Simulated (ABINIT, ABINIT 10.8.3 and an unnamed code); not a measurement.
**Do two plane-wave codes agree on KBr (Fm-3m)?**

Wanted: a cross-check of GW on KBr (Fm-3m) between programs and kinds of potentials.

Program: ABINIT 10.8.3 and the unnamed code. Level of theory: LDA and many-body steps on it, plane waves. Results are calculated unless marked as measured.

## Step 1: Set-up

It takes space group Fm-3m (No. 225, cubic). The conventional cell has a = 6.600 Å, b = 6.600 Å, c = 6.600 Å, α = 90.00°, β = 90.00°, γ = 90.00°. Nearest to K lie 6 Br at 3.30 Å. Br has 6 K at 3.30 Å nearest. Farther neighbours and most contacts between anions are not listed.

Coordinates:

```cif
data_structure
_symmetry_space_group_name_H-M 'Fm-3m'
_symmetry_Int_Tables_number 225
_cell_length_a 6.6000
_cell_length_b 6.6000
_cell_length_c 6.6000
_cell_angle_alpha 90.000
_cell_angle_beta 90.000
_cell_angle_gamma 90.000
_cell_volume 287.50
loop_
_atom_site_label
_atom_site_type_symbol
_atom_site_symmetry_multiplicity
_atom_site_Wyckoff_symbol
_atom_site_fract_x
_atom_site_fract_y
_atom_site_fract_z
_atom_site_occupancy
K1 K 4 a 0.00000 0.00000 0.00000 1
Br1 Br 4 b 0.50000 0.00000 0.00000 1
```

The cell and positions come from the Crystallography Open Database and are kept as given unless a step says otherwise.

## Step 2: Empty states on the mesh, 4×4×4 mesh, 230 bands

This step: ABINIT 10.8.3; DFT, LDA, plane waves, norm-conserving pseudopotentials.

The sums over transitions need many empty states on a uniform mesh; this step solves for them.

Contents of run.abi:

```
acell 3*1.0 Angstrom
rprim 
  0.000000000000 3.300000000000 3.300000000000
  3.300000000000 0.000000000000 3.300000000000
  3.300000000000 3.300000000000 0.000000000000
ntypat 2
znucl 19 35
natom 2
typat 1 2
xred 
  0.000000000000 0.000000000000 0.000000000000
  0.500000000000 0.500000000000 0.500000000000
pp_dirpath "pseudos"
pseudos "K.upf, Br.upf"
ecut 32
ngkpt 4 4 4
nshiftk 1
shiftk 0 0 0
kptopt 1
chksymbreak 0
irdden 1
istwfk *1
nband 230
prtvol 0
optdriver 6
gwr_task "HDIAGO"
paral_kgb 0
occopt 1
indata_prefix "in"
outdata_prefix "out"
tmpdata_prefix "tmp"
```

Started as:

```sh
OMP_NUM_THREADS=1 mpirun -n 4 abinit run.abi > log
```

The program printed:

```text
.Version 10.8.3 of ABINIT. v10.8.2 released Aug 2026.

 Symmetries : space group Fm -3 m (#225); Bravais cF (face-center cubic)
[... echo of the input left out ...]
== DATASET  1 ==================================================================
-   mpi_nproc: 4, omp_nthreads: 1 (-1 if OMP is not activated)

--- !DatasetInfo
iteration_state: {dtset: 1, }
dimensions: {natom: 2, nkpt: 8, mband: 230, nsppol: 1, nspinor: 1, nspden: 1, mpw: 4279, }
cutoff_energies: {ecut:  32.0, pawecutdg:  -1.0, }
[...]
Direct band gap semiconductor
 Fundamental gap:     4.032 (eV)
   VBM:    -0.201 (eV) at k: [ 0.0000E+00,  0.0000E+00,  0.0000E+00]
   CBM:     3.831 (eV) at k: [ 0.0000E+00,  0.0000E+00,  0.0000E+00]
 Direct gap:         4.032 (eV) at k: [ 0.0000E+00,  0.0000E+00,  0.0000E+00]

== END DATASET(S) ==============================================================
================================================================================

 -outvars: echo values of variables after computation  --------
           etotal      0.0000000000E+00
            nband         230
             nkpt           8
          spgroup         225
 [... the other variables as echoed above ...]

 Calculation completed.
```

It took 1.8 min on 4 MPI ranks of Arm Neoverse V2, shared host; peak memory 4.1 GiB.

Numbers from this step:

```
gap                                                           : 4.032 eV
k of the valence top                                          : 0, 0, 0
k of the conduction bottom                                    : 0, 0, 0
least direct gap                                              : 4.032 eV
k points computed                                             : 8
lowest point of the top converged band, above the valence top : 112.5320 eV
```

On this mesh the gap is 4.032 eV.

The density comes from a self-consistent run that is not shown.

## Step 3: Screening, 4×4×4 mesh, 95 bands, screening to 141.5 eV

The RPA dielectric matrix is built and inverted for each q.

This step: RPA screening on LDA, plane waves, norm-conserving pseudopotentials.

Edit run.abi of step 2 so:

```diff
@@ -20,10 +20,11 @@
 chksymbreak 0
-irdden 1
 istwfk *1
-nband 230
-prtvol 0
-optdriver 6
-gwr_task "HDIAGO"
-paral_kgb 0
 occopt 1
+irdwfk 1
+optdriver 3
+nband 95
+ecuteps 5.2
+inclvkb 2
+awtr 1
+symchi 1
 indata_prefix "in"
```

The program printed:

```text
.Version 10.8.3 of ABINIT. v10.8.2 released Aug 2026.

 Symmetries : space group Fm -3 m (#225); Bravais cF (face-center cubic)
[... echo of the input left out ...]
== DATASET  1 ==================================================================
-   mpi_nproc: 4, omp_nthreads: 1 (-1 if OMP is not activated)

--- !DatasetInfo
iteration_state: {dtset: 1, }
dimensions: {natom: 2, nkpt: 8, mband: 95, nsppol: 1, nspinor: 1, nspden: 1, mpw: 4279, }
cutoff_energies: {ecut:  32.0, pawecutdg:  -1.0, }
electrons: {nelect:   1.60000000E+01, charge:   0.00000000E+00, occopt:   1.00000000E+00, tsmear:   1.00000000E-02, }

 SCREENING: Calculation of the susceptibility and dielectric matrices

 Based on a program developped by R.W. Godby, V. Olevano, G. Onida, and L. Reining.
 Incorporated in ABINIT by V. Olevano, G.-M. Rignanese, and M. Torrent.
.Using double precision arithmetic ; gwpc =  8

[... cell and pseudopotentials left out ...]
--------------------------------------------------------------------------------

 ==== K-mesh for the wavefunctions ====
 Number of points in the irreducible wedge :     8
[... list of points left out ...]
 Together with 48 symmetry operations and time-reversal symmetry
 yields    64 points in the full Brillouin Zone.

 ==== Q-mesh for the screening function ====
 Number of points in the irreducible wedge :     8
[... list of points left out ...]
 Together with 48 symmetry operations and time-reversal symmetry
 yields    64 points in the full Brillouin Zone.

 setmesh: FFT mesh size selected  =    32x   32x   32
          total number of points  =        32768

 vcoul_init : cutoff-mode = AUXILIARY_FUNCTION
 q-points for optical limit:   1
     1)      0.000010    0.000020    0.000030

- screening: taking advantage of time-reversal symmetry
- Maximum band index for partially occupied states nbvw = 8
- Remaining bands to be divided among processors   nbcw = 87
- Number of bands treated by each node ~21

 Number of electrons calculated from density =   16.0000; Expected =   16.0000
 average of density, n =  0.032988
 r_s =    1.9343
 omega_plasma =   17.5199 [eV]

 calculating chi0 at frequencies [eV] :
  1    0.000000E+00    0.000000E+00
  2    0.000000E+00    1.751989E+01

--------------------------------------------------------------------------------
  q-point number  1        q = ( 0.000000, 0.000000, 0.000000) [r.l.u.]
--------------------------------------------------------------------------------
[... chi0 elements left out ...]
 For q-point:  0.000010 0.000020 0.000030
  dielectric constant =   2.4992
  dielectric constant without local fields =   2.9940

  Average fulfillment of the sum rule on Im[epsilon] for q-point    1 :     72.71  [%]
[... wings left out ...]
  q-point number  2        q = ( 0.250000, 0.000000, 0.000000) [r.l.u.]
--------------------------------------------------------------------------------
[... chi0 elements left out ...]
  Average fulfillment of the sum rule on Im[epsilon] for q-point    2 :     82.16  [%]

 [... 6 further q-points ...]
```

Wall time 21 s (4 MPI ranks); peak memory 0.96 GiB; 83 s of CPU time.

This step gave:

| Quantity | Value |
| --- | --- |
| ε∞ with local fields, on this mesh, along the program's q direction | 2.499 |
| the same without local fields | 2.994 |
| plasma frequency | 17.52 eV |
| plane waves in the screening matrix | 283 |

Local fields lower ε∞ by 17 %.

## Step 4: ABINIT, norm-conserving, Godby-Needs plasmon pole

The self-energy is evaluated for the states that the input lists, and the levels follow from it, in one-shot runs by the linearised quasiparticle equation.

This step: G0W0 on LDA, plane waves, norm-conserving pseudopotentials.

Edit run.abi of step 3 so:

```diff
@@ -23,8 +23,15 @@
 irdwfk 1
-optdriver 3
+optdriver 4
 nband 95
+gwcalctyp 0
+ecutsigx 32
+symsigma 1
+nkptgw 1
+kptgw 
+  0.0000000000 0.0000000000 0.0000000000
+bdgw 
+  6 12
 ecuteps 5.2
-inclvkb 2
-awtr 1
-symchi 1
+irdscr 1
+ppmodel 1
 indata_prefix "in"
```

The program printed:

```text
.Version 10.8.3 of ABINIT. v10.8.2 released Aug 2026.

 Symmetries : space group Fm -3 m (#225); Bravais cF (face-center cubic)
[... echo of the input left out ...]
== DATASET  1 ==================================================================
-   mpi_nproc: 4, omp_nthreads: 1 (-1 if OMP is not activated)

--- !DatasetInfo
iteration_state: {dtset: 1, }
dimensions: {natom: 2, nkpt: 8, mband: 95, nsppol: 1, nspinor: 1, nspden: 1, mpw: 4279, }
cutoff_energies: {ecut:  32.0, pawecutdg:  -1.0, }
electrons: {nelect:   1.60000000E+01, charge:   0.00000000E+00, occopt:   1.00000000E+00, tsmear:   1.00000000E-02, }

 SIGMA: Calculation of the GW corrections

 Based on a program developped by R.W. Godby, V. Olevano, G. Onida, and L. Reining.
 Incorporated in ABINIT by V. Olevano, G.-M. Rignanese, and M. Torrent.
.Using double precision arithmetic ; gwpc =  8

[... cell and pseudopotentials left out ...]
--------------------------------------------------------------------------------

 ==== K-mesh for the wavefunctions ====
 Number of points in the irreducible wedge :     8
[... list of points left out ...]
 Together with 48 symmetry operations and time-reversal symmetry
 yields    64 points in the full Brillouin Zone.

 ==== Q-mesh for screening function ====
 Number of points in the irreducible wedge :     8
[... list of points left out ...]
 Together with 48 symmetry operations and time-reversal symmetry
 yields    64 points in the full Brillouin Zone.

 vcoul_init : cutoff-mode = AUXILIARY_FUNCTION
 q-points for optical limit:   1
     1)      0.000010    0.000020    0.000030
 setmesh: FFT mesh size selected  =    45x   45x   45
          total number of points  =        91125

 Number of electrons calculated from density =   16.0000; Expected =   16.0000
 average of density, n =  0.032988
 r_s =    1.9343
 omega_plasma =   17.5199 [eV]

 === KS Band Gaps ===
  >>>> For spin  1
   Minimum direct gap =   4.0319 [eV], located at k-point      :   0.0000  0.0000  0.0000
   Fundamental gap    =   4.0319 [eV], Top of valence bands at :   0.0000  0.0000  0.0000
                                       Bottom of conduction at :   0.0000  0.0000  0.0000
 SIGMA fundamental parameters:
 PLASMON POLE MODEL  1
 number of plane-waves for SigmaX                 4279
 number of plane-waves for SigmaC and W            283
 number of plane-waves for wavefunctions          4279
 number of bands                                    95
 number of independent spin polarizations            1
 number of spinorial components                      1
 number of k-points in IBZ                           8
 number of q-points in IBZ                           8
 number of symmetry operations                      48
 number of k-points in BZ                           64
 number of q-points in BZ                           64
 number of frequencies for dSigma/dE                 9
 frequency step for dSigma/dE [eV]                0.25
 number of omega for Sigma on real axis              0
 max omega for Sigma on real axis  [eV]           0.00
 zcut for avoiding poles [eV]                     0.10

 EPSILON^-1 parameters (SCR file):
 dimension of the eps^-1 matrix on file            283
 dimension of the eps^-1 matrix used               283
 number of plane-waves for wavefunctions          4279
 number of bands                                    95
 number of q-points in IBZ                           8
 number of frequencies                               2
 number of real frequencies                          1
 number of imag frequencies                          1

 matrix elements of self-energy operator (all in [eV])

 Perturbative Calculation

--- !SelfEnergy_ee
iteration_state: {dtset: 1, }
kpoint     : [   0.000,    0.000,    0.000, ]
spin       : 1
KS_gap     :    4.032
QP_gap     :    6.785
Delta_QP_KS:    2.753
data: !SigmaeeData |
     Band     E0 <VxcDFT>   SigX SigC(E0)      Z dSigC/dE  Sig(E)    E-E0       E
        6  -0.201 -12.640 -16.505   1.837   0.810  -0.235 -14.282  -1.641  -1.843
        7  -0.201 -12.640 -16.505   1.837   0.810  -0.235 -14.282  -1.641  -1.843
        8  -0.201 -12.640 -16.505   1.837   0.810  -0.235 -14.282  -1.641  -1.843
        9   3.831  -7.272  -3.194  -2.786   0.861  -0.162  -6.161   1.111   4.942
       10   7.158  -8.721  -3.699  -2.973   0.855  -0.170  -6.969   1.752   8.910
       11   7.158  -8.721  -3.699  -2.973   0.855  -0.170  -6.969   1.752   8.910
       12   7.158  -8.721  -3.699  -2.973   0.855  -0.170  -6.969   1.752   8.910

== END DATASET(S) ==============================================================
================================================================================

 -outvars: echo values of variables after computation  --------
           etotal      0.0000000000E+00
            nband          95
             nkpt           8
          spgroup         225
 [... the other variables as echoed above ...]

 Calculation completed.
```

Elapsed: 6.7 s, on 4 MPI ranks; peak memory 0.98 GiB; 26 s of CPU time.

Numbers from this step:

```
G0W0 gap on the points computed              : 6.785 eV
starting gap on the mesh                     : 4.032 eV
k of the valence top                         : 0, 0, 0
k of the conduction bottom                   : 0, 0, 0
Z at the valence top                         : 0.81
Z at the conduction bottom                   : 0.861
least direct G0W0 gap on the computed points : 6.785 eV
```

The gap on the mesh goes from 4.03 eV to 6.79 eV, a correction of +2.75 eV.

## Step 5: Screening, 4×4×4 mesh, 95 bands, screening to 141.5 eV

This step: RPA screening on LDA, plane waves, norm-conserving pseudopotentials.

Edit run.abi of step 4 so:

```diff
@@ -23,15 +23,14 @@
 irdwfk 1
-optdriver 4
+optdriver 3
 nband 95
-gwcalctyp 0
-ecutsigx 32
-symsigma 1
-nkptgw 1
-kptgw 
-  0.0000000000 0.0000000000 0.0000000000
-bdgw 
-  6 12
 ecuteps 5.2
-irdscr 1
-ppmodel 1
+inclvkb 2
+awtr 1
+symchi 1
+gwcalctyp 2
+nfreqre 16
+freqremax 40 eV
+nfreqim 8
+spmeth 1
+nomegasf 120
 indata_prefix "in"
```

The program printed:

```text
.Version 10.8.3 of ABINIT. v10.8.2 released Aug 2026.

 Symmetries : space group Fm -3 m (#225); Bravais cF (face-center cubic)
[... echo of the input left out ...]
== DATASET  1 ==================================================================
-   mpi_nproc: 4, omp_nthreads: 1 (-1 if OMP is not activated)

--- !DatasetInfo
iteration_state: {dtset: 1, }
dimensions: {natom: 2, nkpt: 8, mband: 95, nsppol: 1, nspinor: 1, nspden: 1, mpw: 4279, }
cutoff_energies: {ecut:  32.0, pawecutdg:  -1.0, }
electrons: {nelect:   1.60000000E+01, charge:   0.00000000E+00, occopt:   1.00000000E+00, tsmear:   1.00000000E-02, }

 SCREENING: Calculation of the susceptibility and dielectric matrices

 Based on a program developped by R.W. Godby, V. Olevano, G. Onida, and L. Reining.
 Incorporated in ABINIT by V. Olevano, G.-M. Rignanese, and M. Torrent.
.Using double precision arithmetic ; gwpc =  8

[... cell and pseudopotentials left out ...]
--------------------------------------------------------------------------------

 ==== K-mesh for the wavefunctions ====
 Number of points in the irreducible wedge :     8
[... list of points left out ...]
 Together with 48 symmetry operations and time-reversal symmetry
 yields    64 points in the full Brillouin Zone.

 ==== Q-mesh for the screening function ====
 Number of points in the irreducible wedge :     8
[... list of points left out ...]
 Together with 48 symmetry operations and time-reversal symmetry
 yields    64 points in the full Brillouin Zone.

 setmesh: FFT mesh size selected  =    32x   32x   32
          total number of points  =        32768

 vcoul_init : cutoff-mode = AUXILIARY_FUNCTION
 q-points for optical limit:   1
     1)      0.000010    0.000020    0.000030

- screening: taking advantage of time-reversal symmetry
- Maximum band index for partially occupied states nbvw = 8
- Remaining bands to be divided among processors   nbcw = 87
- Number of bands treated by each node ~21

 Number of electrons calculated from density =   16.0000; Expected =   16.0000
 average of density, n =  0.032988
 r_s =    1.9343
 omega_plasma =   17.5199 [eV]

 calculating chi0 at frequencies [eV] :
  1    0.000000E+00    0.000000E+00
  2    2.666667E+00    0.000000E+00
  3    5.333333E+00    0.000000E+00
[...]
23    0.000000E+00    4.462011E+01
 24    0.000000E+00    6.282560E+01

--------------------------------------------------------------------------------
  q-point number  1        q = ( 0.000000, 0.000000, 0.000000) [r.l.u.]
--------------------------------------------------------------------------------
[... chi0 elements left out ...]
  [... further frequencies ...]

 No. of calculated frequencies >  15, stop printing
 For q-point:  0.000010 0.000020 0.000030
  dielectric constant =   2.5090
  dielectric constant without local fields =   3.0057

  Average fulfillment of the sum rule on Im[epsilon] for q-point    1 :     72.72  [%]
[... wings left out ...]
  q-point number  2        q = ( 0.250000, 0.000000, 0.000000) [r.l.u.]
--------------------------------------------------------------------------------
[... chi0 elements left out ...]
  [... further frequencies ...]

 No. of calculated frequencies >  15, stop printing
  Average fulfillment of the sum rule on Im[epsilon] for q-point    2 :     82.16  [%]

 [... 6 further q-points ...]
```

Elapsed: 39 s, on 4 MPI ranks; peak memory 1.4 GiB.

Numbers from this step:

| Item | Value |
| --- | --- |
| ε∞ with local fields, on this mesh, along the program's q direction | 2.509 |
| the same without local fields | 3.006 |
| plasma frequency | 17.52 eV |
| plane waves in the screening matrix | 283 |

(Continued in part 2 of 2.)

[Paths, hosts, dates, memory and timing lines, banners, echoed tables and standing remarks are left out of the program output.]

[Logs are printed without paths, hosts, clocks, repeated set-up lines and the standing remarks that a program may print on its own settings, such as how far it seeks lower states.]

[Runs of the session that timed out or met a known fault of the program may be left out.]

[Hosts, paths, dates, database ids (printed as entryN), source tags and the programs' standing remarks are cut or masked in the printed files.]

[G0W0 gaps are taken among the corrected bands and points alone; a level outside them can change the order at an edge.]

[Where the unnamed code stands beside ABINIT at settings called matched, ABINIT's density can come from a denser mesh and the files from another edition; pairs whose starting gaps differed by over 0.03 eV were left out, so agreement reads better than it is.]
